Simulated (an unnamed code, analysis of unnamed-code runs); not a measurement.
# SrAl2S4 (Cccm), nudged elastic band: H turning about S (q = +1), part 3 of 4

Wanted: path and barrier of a jump of H in SrAl2S4 (Cccm) at charge +1. The case: H turning about S, in a cell of 56 host atoms with 1 H put in.

unnamed code; plane-wave PAW DFT, PBEsol; nudged elastic band between two relaxed defect structures at fixed charge in a uniform background.

So far: Set-up; Relaxation of the start point, charge +1; Relaxation of the end point, charge +1.

## (4) Nudged elastic band, charge +1

5 movable images are laid between the ends on a pair-potential path, which keeps atoms from colliding in the first guess. Each image feels the true force across the path and a spring force along it. The highest image is set to climb to the top of the path.

This step: plane-wave PAW DFT, PBEsol; nudged elastic band between two relaxed defect structures at fixed charge in a uniform background.

qp1.neb/input.yaml reads:

```yaml
crystal:
  lattice:
    - [0.0, 10.36681709, 10.41477452]
    - [5.91708563, 0.0, 10.41477452]
    - [5.91708563, 10.36681709, 0.0]
  atoms:
    - { symbol: Sr, position: [0.37546033, 0.87498197, 0.12715876] }
    - { symbol: Sr, position: [0.37590959, 0.87974361, 0.62290422] }
    - { symbol: Sr, position: [0.87930889, 0.37070217, 0.12328098] }
    - { symbol: Sr, position: [0.88222285, 0.3731461, 0.62604354] }
    - { symbol: Sr, position: [0.12535358, 0.62413363, 0.37893663] }
    - { symbol: Sr, position: [0.09619002, 0.64395736, 0.89791815] }
    - { symbol: Sr, position: [0.62734262, 0.12275482, 0.37472895] }
    - { symbol: Sr, position: [0.63807309, 0.10734053, 0.87033688] }
    - { symbol: Al, position: [0.11969459, 0.88099834, 0.12099558] }
    - { symbol: Al, position: [0.12016342, 0.87825103, 0.62244048] }
    - { symbol: Al, position: [0.61759104, 0.38048658, 0.12091803] }
    - { symbol: Al, position: [0.64364688, 0.38000941, 0.60382362] }
    - { symbol: Al, position: [0.38434428, 0.61380092, 0.38172882] }
    - { symbol: Al, position: [0.38390874, 0.63379789, 0.87570632] }
    - { symbol: Al, position: [0.88651381, 0.1149546, 0.37930899] }
    - { symbol: Al, position: [0.88020927, 0.12008169, 0.88126247] }
    - { symbol: Al, position: [0.37120727, 0.13086687, 0.36892104] }
    - { symbol: Al, position: [0.37077928, 0.13100758, 0.86875936] }
    - { symbol: Al, position: [0.87169193, 0.62893817, 0.37081858] }
    - { symbol: Al, position: [0.86919927, 0.62685093, 0.87173372] }
    - { symbol: Al, position: [0.13170386, 0.36868342, 0.1331026] }
    - { symbol: Al, position: [0.1327741, 0.36928765, 0.63334756] }
    - { symbol: Al, position: [0.62685938, 0.86890245, 0.13540784] }
    - { symbol: Al, position: [0.63163516, 0.86972211, 0.63237503] }
    - { symbol: S, position: [0.32650425, 0.67368073, 0.08963598] }
    - { symbol: S, position: [0.32535255, 0.67046407, 0.5955118] }
    - { symbol: S, position: [0.82346816, 0.17580496, 0.09148912] }
    - { symbol: S, position: [0.83184454, 0.17172864, 0.58989803] }
    - { symbol: S, position: [0.17947716, 0.81995032, 0.41150659] }
    - { symbol: S, position: [0.17622588, 0.82792624, 0.90842884] }
    - { symbol: S, position: [0.68155004, 0.32281524, 0.40853229] }
    - { symbol: S, position: [0.6737193, 0.32295289, 0.91012609] }
    - { symbol: S, position: [0.34562883, 0.15996261, 0.07106324] }
    - { symbol: S, position: [0.34453747, 0.15830572, 0.5730159] }
    - { symbol: S, position: [0.83534845, 0.65676493, 0.08060485] }
    - { symbol: S, position: [0.84278137, 0.65928729, 0.57522613] }
    - { symbol: S, position: [0.16019667, 0.34237714, 0.42847666] }
    - { symbol: S, position: [0.16014547, 0.34373332, 0.92747592] }
    - { symbol: S, position: [0.66153094, 0.84010059, 0.42687886] }
    - { symbol: S, position: [0.65844731, 0.83730777, 0.92898009] }
    - { symbol: S, position: [0.41290308, 0.92050212, 0.33657771] }
    - { symbol: S, position: [0.41772333, 0.91855832, 0.83318964] }
    - { symbol: S, position: [0.9193608, 0.41586169, 0.33506206] }
    - { symbol: S, position: [0.92109593, 0.41255774, 0.83353421] }
    - { symbol: S, position: [0.0863992, 0.0802933, 0.16717842] }
    - { symbol: S, position: [0.08403413, 0.07938635, 0.66889035] }
    - { symbol: S, position: [0.58344442, 0.5800833, 0.16880938] }
    - { symbol: S, position: [0.58985141, 0.58631925, 0.66467929] }
    - { symbol: S, position: [0.08504213, 0.58122775, 0.1685137] }
    - { symbol: S, position: [0.08115416, 0.58326866, 0.67339818] }
    - { symbol: S, position: [0.58574487, 0.07862583, 0.16653744] }
    - { symbol: S, position: [0.58450784, 0.08277392, 0.6678697] }
    - { symbol: S, position: [0.41821929, 0.41460146, 0.33501444] }
    - { symbol: S, position: [0.41891822, 0.43126242, 0.81353635] }
    - { symbol: S, position: [0.91961127, 0.91609867, 0.33352046] }
    - { symbol: S, position: [0.91673256, 0.91777338, 0.83455826] }
    - { symbol: H, position: [0.38656664, 0.50280271, 0.7159904] }
total_charge: 1
basis:
  ecutwfc: 420
  xc_grid: 2
hamiltonian:
  xc: pbesol
kpoints:
  mp_grid: { grid: [1, 1, 1], shift: [0.25, 0.25, 0.25] }
scf:
  occupations: { method: fixed }
  max_iter: 100
output:
  forces: true
neb:
  images: 5
  f_tol: 0.04
  climbing: true
  initial_path: idpp
  max_iterations: 45
  order_check: true
  final_atoms:
    - { symbol: Sr, position: [0.3743731, 0.87469412, 0.12871198] }
    - { symbol: Sr, position: [0.37635178, 0.87729727, 0.62188985] }
[... 3 atom lines left out ...]
    - { symbol: Sr, position: [0.09550978, 0.64945421, 0.89364351] }
[... 1 atom line left out ...]
    - { symbol: Sr, position: [0.63972081, 0.10440113, 0.87250519] }
[... 3 atom lines left out ...]
    - { symbol: Al, position: [0.63923213, 0.37605244, 0.60905797] }
[... 1 atom line left out ...]
    - { symbol: Al, position: [0.38049458, 0.63462662, 0.87893955] }
[... 10 atom lines left out ...]
    - { symbol: S, position: [0.32511655, 0.67585987, 0.09107132] }
    - { symbol: S, position: [0.32302576, 0.67158899, 0.59772003] }
[... 3 atom lines left out ...]
    - { symbol: S, position: [0.17466705, 0.8257598, 0.91025125] }
[... 1 atom line left out ...]
    - { symbol: S, position: [0.6747464, 0.32403875, 0.9098666] }
[... 15 atom lines left out ...]
    - { symbol: S, position: [0.58623455, 0.58329322, 0.66670631] }
    - { symbol: S, position: [0.08635111, 0.58169258, 0.16672072] }
[... 4 atom lines left out ...]
    - { symbol: S, position: [0.44091034, 0.40393731, 0.84049947] }
[... 2 atom lines left out ...]
    - { symbol: H, position: [0.3703235, 0.40069375, 0.80410887] }
```

On the command line:

```console
> dft run input.yaml --threads 4 --pin off --max-ram 7536MiB --backend cpu --events-out ev --progress --plain --runs-dir out
```

Numbers of over 12 decimals in the logs are rounded to 6 here.

The program printed:

```text
[...]
Warning: neb: disabling space-group detection — the band's intermediate images generally break the endpoint symmetry, so the full k-mesh is solved, and no spatial operation symmetrises the density, except that a semilocal band can use its path's symmetry [...]
[...]
parallel-image band execution: 2 concurrent image workers
NEB image 0
Crystal: 57 atoms, lattice volume = 1277.713 Å³
Basis set: ecut = 420 eV, 24919 PW (Γ), exchange–correlation on 200×162×160 points (8 copies of the dense FFT grid, shifted against one another)
Bands: 217, of which v1, the nominal top of the filled ones, is band 160 counted from 1 (159 counted from 0)
Symmetry: 1 space group operations
k-points: 1
[...]
SCF iter   1: F=—  HF=-64750.491858 eV  |F-HF|=—  |Δ(HF+E_count)|=         —  Δρ=3.37e-3  dr2=2.85e-1  ethr=1.77e-3  ⟨swp⟩=8.0  Hψ=761  notcnv=0  defer=53
[...]
SCF iter   9: F=-64750.407108 eV  HF=-64750.407108 eV  |F-HF|=1.37e-8  |Δ(HF+E_count)|=   2.99e-7  Δρ=7.35e-7  dr2=1.36e-8  ethr=3.13e-11  ⟨swp⟩=4.0  Hψ=693  notcnv=0
SCF 1 converged in 9 iterations: F = -64750.407108 eV  dr2 = 1.36e-8
[...]
NSCF: frozen V_eff on 1 k-points
NEB image 6
SCF iter   1: F=—  HF=-64750.459951 eV  |F-HF|=—  |Δ(HF+E_count)|=         —  Δρ=3.37e-3  dr2=2.80e-1  ethr=1.77e-3  ⟨swp⟩=8.0  Hψ=751  notcnv=0  defer=55
[...]
SCF iter   9: F=-64750.377990 eV  HF=-64750.377990 eV  |F-HF|=1.06e-8  |Δ(HF+E_count)|=   2.68e-7  Δρ=7.53e-7  dr2=1.43e-8  ethr=3.13e-11  ⟨swp⟩=4.0  Hψ=693  notcnv=0
SCF 2 converged in 9 iterations: F = -64750.377990 eV  dr2 = 1.43e-8
[...]
NEB end point (image 0): max|allowed force component| = 9.952e-3 eV/Å (the criterion of neb.relax_end_points is 1.000e-2)
NEB end point (image 6): max|allowed force component| = 1.315e-2 eV/Å (the criterion of neb.relax_end_points is 1.000e-2)
NEB image 1
SCF iter   1: F=—  HF=-64750.473069 eV  |F-HF|=—  |Δ(HF+E_count)|=         —  Δρ=3.39e-3  dr2=2.92e-1  ethr=1.77e-3  ⟨swp⟩=8.0  Hψ=761  notcnv=0  defer=53
[...]
SCF iter   9: F=-64750.386640 eV  HF=-64750.386640 eV  |F-HF|=1.38e-8  |Δ(HF+E_count)|=   3.06e-7  Δρ=7.72e-7  dr2=1.48e-8  ethr=3.13e-11  ⟨swp⟩=4.0  Hψ=693  notcnv=0
SCF 3 converged in 9 iterations: F = -64750.386640 eV  dr2 = 1.48e-8
NEB image 2
SCF iter   1: F=—  HF=-64750.430290 eV  |F-HF|=—  |Δ(HF+E_count)|=         —  Δρ=3.43e-3  dr2=3.06e-1  ethr=1.77e-3  ⟨swp⟩=8.0  Hψ=760  notcnv=0  defer=53
[...]
SCF iter   9: F=-64750.339650 eV  HF=-64750.339650 eV  |F-HF|=1.49e-8  |Δ(HF+E_count)|=   3.14e-7  Δρ=8.05e-7  dr2=1.61e-8  ethr=3.13e-11  ⟨swp⟩=4.0  Hψ=693  notcnv=0
SCF 4 converged in 9 iterations: F = -64750.339650 eV  dr2 = 1.61e-8
NEB image 3
SCF iter   1: F=—  HF=-64750.399052 eV  |F-HF|=—  |Δ(HF+E_count)|=         —  Δρ=3.46e-3  dr2=3.16e-1  ethr=1.77e-3  ⟨swp⟩=8.0  Hψ=760  notcnv=0  defer=53
[...]
SCF iter   9: F=-64750.305113 eV  HF=-64750.305113 eV  |F-HF|=1.45e-8  |Δ(HF+E_count)|=   3.22e-7  Δρ=8.18e-7  dr2=1.63e-8  ethr=3.13e-11  ⟨swp⟩=4.0  Hψ=693  notcnv=0
SCF 5 converged in 9 iterations: F = -64750.305113 eV  dr2 = 1.63e-8
NEB image 4
SCF iter   1: F=—  HF=-64750.409296 eV  |F-HF|=—  |Δ(HF+E_count)|=         —  Δρ=3.44e-3  dr2=3.10e-1  ethr=1.77e-3  ⟨swp⟩=8.0  Hψ=757  notcnv=0  defer=53
[...]
SCF iter   9: F=-64750.317313 eV  HF=-64750.317313 eV  |F-HF|=1.46e-8  |Δ(HF+E_count)|=   3.02e-7  Δρ=8.04e-7  dr2=1.60e-8  ethr=3.13e-11  ⟨swp⟩=4.0  Hψ=693  notcnv=0
SCF 6 converged in 9 iterations: F = -64750.317313 eV  dr2 = 1.60e-8
NEB image 5
SCF iter   1: F=—  HF=-64750.443081 eV  |F-HF|=—  |Δ(HF+E_count)|=         —  Δρ=3.40e-3  dr2=2.92e-1  ethr=1.77e-3  ⟨swp⟩=8.0  Hψ=753  notcnv=0  defer=54
[...]
SCF iter   9: F=-64750.357209 eV  HF=-64750.357209 eV  |F-HF|=1.30e-8  |Δ(HF+E_count)|=   2.85e-7  Δρ=7.81e-7  dr2=1.54e-8  ethr=3.13e-11  ⟨swp⟩=4.0  Hψ=693  notcnv=0
SCF 7 converged in 9 iterations: F = -64750.357209 eV  dr2 = 1.54e-8
NEB iter   1: max|band force component| = 1.282e0 eV/Å  barrier→ = 0.1020 eV  barrier← = 0.0729 eV  Δτ_max = 0.0658 Å  (63 SCF iters)
NEB image 1
[...]
SCF iter   7: F=-64750.397848 eV  HF=-64750.397848 eV  |F-HF|=2.27e-8  |Δ(HF+E_count)|=   1.42e-7  Δρ=7.08e-7  dr2=1.52e-8  ethr=3.13e-11  ⟨swp⟩=4.0  Hψ=693  notcnv=0
SCF 8 converged in 7 iterations: F = -64750.397848 eV  dr2 = 1.52e-8
NEB image 2
[...]
SCF iter   7: F=-64750.379607 eV  HF=-64750.379607 eV  |F-HF|=4.71e-8  |Δ(HF+E_count)|=   3.16e-7  Δρ=1.04e-6  dr2=3.46e-8  ethr=3.13e-11  ⟨swp⟩=5.0  Hψ=694  notcnv=0
SCF 9 converged in 7 iterations: F = -64750.379607 eV  dr2 = 3.46e-8
NEB image 3
[...]
SCF iter   7: F=-64750.366604 eV  HF=-64750.366603 eV  |F-HF|=5.96e-8  |Δ(HF+E_count)|=   3.62e-7  Δρ=1.12e-6  dr2=4.09e-8  ethr=3.13e-11  ⟨swp⟩=5.0  Hψ=694  notcnv=0
SCF 10 converged in 7 iterations: F = -64750.366604 eV  dr2 = 4.09e-8
NEB image 4
[...]
SCF iter   7: F=-64750.364980 eV  HF=-64750.364980 eV  |F-HF|=4.13e-8  |Δ(HF+E_count)|=   2.73e-7  Δρ=9.99e-7  dr2=3.17e-8  ethr=3.13e-11  ⟨swp⟩=4.0  Hψ=693  notcnv=0
SCF 11 converged in 7 iterations: F = -64750.364980 eV  dr2 = 3.17e-8
NEB image 5
[...]
SCF iter   7: F=-64750.372467 eV  HF=-64750.372467 eV  |F-HF|=1.96e-8  |Δ(HF+E_count)|=   1.23e-7  Δρ=6.59e-7  dr2=1.35e-8  ethr=3.13e-11  ⟨swp⟩=4.0  Hψ=693  notcnv=0
SCF 12 converged in 7 iterations: F = -64750.372467 eV  dr2 = 1.35e-8
NEB iter   2: max|band force component| = 6.320e-1 eV/Å  barrier→ = 0.0421 eV  barrier← = 0.0130 eV  Δτ_max = 0.0406 Å  (35 SCF iters)
NEB image 1
[...]
SCF iter   6: F=-64750.401274 eV  HF=-64750.401274 eV  |F-HF|=4.87e-9  |Δ(HF+E_count)|=   8.83e-8  Δρ=9.39e-7  dr2=2.36e-8  ethr=3.13e-11  ⟨swp⟩=4.0  Hψ=693  notcnv=0
SCF 13 converged in 6 iterations: F = -64750.401274 eV  dr2 = 2.36e-8
NEB image 2
[...]
SCF iter   6: F=-64750.388993 eV  HF=-64750.388993 eV  |F-HF|=1.75e-8  |Δ(HF+E_count)|=   2.09e-7  Δρ=1.59e-6  dr2=7.46e-8  ethr=3.13e-11  ⟨swp⟩=5.0  Hψ=741  notcnv=0
SCF 14 converged in 6 iterations: F = -64750.388993 eV  dr2 = 7.46e-8
NEB image 3
[...]
SCF iter   6: F=-64750.378134 eV  HF=-64750.378134 eV  |F-HF|=7.41e-9  |Δ(HF+E_count)|=   3.81e-7  Δρ=1.80e-6  dr2=8.64e-8  ethr=3.13e-11  ⟨swp⟩=5.0  Hψ=797  notcnv=0
SCF 15 converged in 6 iterations: F = -64750.378134 eV  dr2 = 8.64e-8
NEB image 4
[...]
SCF 56 converged in 6 iterations: F = -64750.379218 eV  dr2 = 2.32e-8
NEB point between images 3 and 4
[...]
SCF iter   7: F=-64750.377207 eV  HF=-64750.377207 eV  |F-HF|=1.61e-8  |Δ(HF+E_count)|=   1.11e-7  Δρ=8.52e-7  dr2=1.99e-8  ethr=3.13e-11  ⟨swp⟩=4.0  Hψ=693  notcnv=0
SCF 57 converged in 7 iterations: F = -64750.377207 eV  dr2 = 1.99e-8
NEB point between images 4 and 5
[...]
SCF iter   6: F=-64750.376531 eV  HF=-64750.376531 eV  |F-HF|=1.77e-8  |Δ(HF+E_count)|=   1.30e-7  Δρ=9.63e-7  dr2=2.34e-8  ethr=3.13e-11  ⟨swp⟩=5.0  Hψ=694  notcnv=0
SCF 58 converged in 6 iterations: F = -64750.376531 eV  dr2 = 2.34e-8
NEB point between images 4 and 5
[...]
SCF iter   7: F=-64750.376777 eV  HF=-64750.376777 eV  |F-HF|=3.71e-8  |Δ(HF+E_count)|=   2.67e-7  Δρ=9.50e-7  dr2=2.77e-8  ethr=3.13e-11  ⟨swp⟩=5.0  Hψ=694  notcnv=0
SCF 59 converged in 7 iterations: F = -64750.376777 eV  dr2 = 2.77e-8
NEB point between images 5 and 6
[...]
SCF iter   6: F=-64750.377440 eV  HF=-64750.377440 eV  |F-HF|=3.04e-8  |Δ(HF+E_count)|=   2.71e-7  Δρ=1.09e-6  dr2=3.49e-8  ethr=3.13e-11  ⟨swp⟩=5.0  Hψ=694  notcnv=0
SCF 60 converged in 6 iterations: F = -64750.377440 eV  dr2 = 3.49e-8
NEB point between images 5 and 6
[...]
SCF iter   7: F=-64750.377988 eV  HF=-64750.377988 eV  |F-HF|=5.66e-8  |Δ(HF+E_count)|=   4.57e-7  Δρ=1.16e-6  dr2=4.26e-8  ethr=3.13e-11  ⟨swp⟩=5.0  Hψ=796  notcnv=0
SCF 61 converged in 7 iterations: F = -64750.377988 eV  dr2 = 4.26e-8
NEB iter   4: max|band force component| = 3.703e-2 eV/Å  barrier→ = 0.0304 eV  barrier← = 0.0013 eV  CI = image 4  CI's point: of a kind that is not told: the force calls were inconclusive, a negative curvature could not be distinguished from the path's own, the only one lies far off the path, or fixed occupations may fill a level only in part  Δτ_max = 0.0000 Å  (326 SCF iters)
SCF converged after 6 iterations
Free energy (F): -64750.376676 eV
[...]
Internal energy: -64750.376676 eV  (E = F + TS)
E sigma→0 (E₀):  -64750.376676 eV
Fermi energy:    4.402742 eV
[...]
--- Forces (eV/Å), atoms counted from 1 ---
  atom   1  Sr     0.00230374     0.00163859     0.00087462
  atom   2  Sr    -0.00110149     0.00119188    -0.00089347
  [... 3 atoms left out ...]
  atom   6  Sr    -0.00947709     0.00432743     0.00019312
  [... 1 atom left out ...]
  atom   8  Sr     0.00182684     0.00173599    -0.00181227
  [... 3 atoms left out ...]
  atom  12  Al    -0.00847641     0.01310698     0.01699021
  [... 1 atom left out ...]
  atom  14  Al     0.00809669     0.00435831     0.01331110
  [... 10 atoms left out ...]
  atom  25  S     -0.00139961    -0.00317290     0.00124876
  [... 4 atoms left out ...]
  atom  30  S     -0.00316843     0.01052164    -0.00203638
  [... 17 atoms left out ...]
  atom  48  S      0.00425154    -0.00120915    -0.00637373
  atom  49  S     -0.00535877     0.00359955    -0.00381397
  [... 4 atoms left out ...]
  atom  54  S      0.01116914     0.02207569    -0.01016848
  [... 2 atoms left out ...]
  atom  57  H     -0.00450284    -0.02988161    -0.00669046
  max |Σ_I F_I| component: 3.43e-5 eV/Å
--- Band table (eV) ---
[...]
this run last wrote the band of iteration 4 to <dir>
--- NEB band (7 images, 4 band iterations, 454 SCF iterations) ---
  forward barrier  = 0.030432 eV
  backward barrier = 0.001314 eV
  climbing image's point = of a kind that is not told: the force calls were inconclusive, a negative curvature could not be distinguished from the path's own, the only one lies far off the path, or fixed occupations may fill a level only in part (lowest [...]
  energies are F+E_penalty+E_count in eV, relative to image 0
  image     s (Å)  Δ vs image 0  max|band force component| (eV/Å)
      0    0.0000      0.000000                                 —
      1    0.2778      0.005875                          2.154e-2
      2    0.5557      0.017297                          3.086e-2
      3    0.8335      0.026393                          3.703e-2
  *   4    1.1114      0.030432                          2.518e-2
      5    1.3608      0.030039                          2.946e-2
      6    1.6102      0.029118                                 —
  climbing-image geometry (image 4):
  cell:  # Å, volume = 1277.7125 Å³
    - [0.0, 10.36681709, 10.41477452]
    - [5.91708563, 0.0, 10.41477452]
    - [5.91708563, 10.36681709, 0.0]
  atoms:
    - { symbol: Sr, position: [0.374455, 0.874703, 0.128110] }
    - { symbol: Sr, position: [0.375801, 0.878436, 0.621612] }
    - { symbol: Sr, position: [0.878045, 0.371821, 0.124668] }
    - { symbol: Sr, position: [0.882891, 0.373211, 0.625320] }
    - { symbol: Sr, position: [0.125292, 0.624499, 0.379115] }
    - { symbol: Sr, position: [0.093741, 0.649292, 0.896862] }
    - { symbol: Sr, position: [0.626688, 0.123352, 0.374662] }
    - { symbol: Sr, position: [0.638668, 0.105235, 0.871105] }
    - { symbol: Al, position: [0.118683, 0.880989, 0.121704] }
    - { symbol: Al, position: [0.121345, 0.878562, 0.621474] }
    - { symbol: Al, position: [0.616577, 0.381827, 0.121752] }
    - { symbol: Al, position: [0.644086, 0.377036, 0.607266] }
    - { symbol: Al, position: [0.383025, 0.614909, 0.384284] }
    - { symbol: Al, position: [0.382757, 0.635124, 0.875680] }
    - { symbol: Al, position: [0.886648, 0.114872, 0.379621] }
    - { symbol: Al, position: [0.879710, 0.121700, 0.881184] }
    - { symbol: Al, position: [0.371196, 0.130593, 0.369104] }
    - { symbol: Al, position: [0.370044, 0.130147, 0.870273] }
    - { symbol: Al, position: [0.871387, 0.630163, 0.369848] }
    - { symbol: Al, position: [0.869253, 0.626351, 0.871771] }
    - { symbol: Al, position: [0.131907, 0.369212, 0.133192] }
    - { symbol: Al, position: [0.132935, 0.369051, 0.633392] }
    - { symbol: Al, position: [0.626702, 0.868287, 0.135664] }
    - { symbol: Al, position: [0.630531, 0.870358, 0.632295] }
    - { symbol: S, position: [0.326127, 0.674567, 0.089371] }
    - { symbol: S, position: [0.322598, 0.670916, 0.598509] }
    - { symbol: S, position: [0.822680, 0.176813, 0.092035] }
    - { symbol: S, position: [0.837161, 0.169340, 0.587100] }
    - { symbol: S, position: [0.178981, 0.820504, 0.411318] }
    - { symbol: S, position: [0.175301, 0.826227, 0.909127] }
    - { symbol: S, position: [0.678513, 0.322613, 0.413521] }
    - { symbol: S, position: [0.673102, 0.324481, 0.910375] }
    - { symbol: S, position: [0.343729, 0.158334, 0.073421] }
    - { symbol: S, position: [0.344566, 0.157842, 0.573160] }
    - { symbol: S, position: [0.835858, 0.656708, 0.080244] }
    - { symbol: S, position: [0.841921, 0.660093, 0.574798] }
    - { symbol: S, position: [0.160455, 0.342401, 0.428334] }
    - { symbol: S, position: [0.162602, 0.345919, 0.925380] }
    - { symbol: S, position: [0.660695, 0.841062, 0.426632] }
    - { symbol: S, position: [0.658054, 0.836141, 0.929549] }
    - { symbol: S, position: [0.412581, 0.920410, 0.336738] }
    - { symbol: S, position: [0.416849, 0.918522, 0.832937] }
    - { symbol: S, position: [0.918858, 0.417177, 0.334256] }
    - { symbol: S, position: [0.921500, 0.411884, 0.833868] }
    - { symbol: S, position: [0.085519, 0.080801, 0.165841] }
    - { symbol: S, position: [0.083836, 0.080526, 0.669331] }
    - { symbol: S, position: [0.582639, 0.580754, 0.170691] }
    - { symbol: S, position: [0.588408, 0.585952, 0.664468] }
    - { symbol: S, position: [0.085239, 0.582009, 0.167752] }
    - { symbol: S, position: [0.080718, 0.583446, 0.673355] }
    - { symbol: S, position: [0.585934, 0.077890, 0.166673] }
    - { symbol: S, position: [0.583163, 0.083473, 0.669147] }
    - { symbol: S, position: [0.417623, 0.415421, 0.335624] }
    - { symbol: S, position: [0.438437, 0.408451, 0.834582] }
    - { symbol: S, position: [0.918882, 0.916304, 0.334216] }
    - { symbol: S, position: [0.916281, 0.919720, 0.834002] }
    - { symbol: H, position: [0.389001, 0.419847, 0.762995] }
```

The job ended after 10 min (4 threads of Arm Neoverse V2, shared host; peak memory 3.7 GiB).

(Continued in part 4 of 4.)

[Logs are printed without paths, hosts, clocks, repeated set-up lines and the standing remarks that a program may print on its own settings, such as how far it seeks lower states.]

[Hosts, paths, dates, database ids (printed as entryN), source tags and the programs' standing remarks are cut or masked in the printed files.]
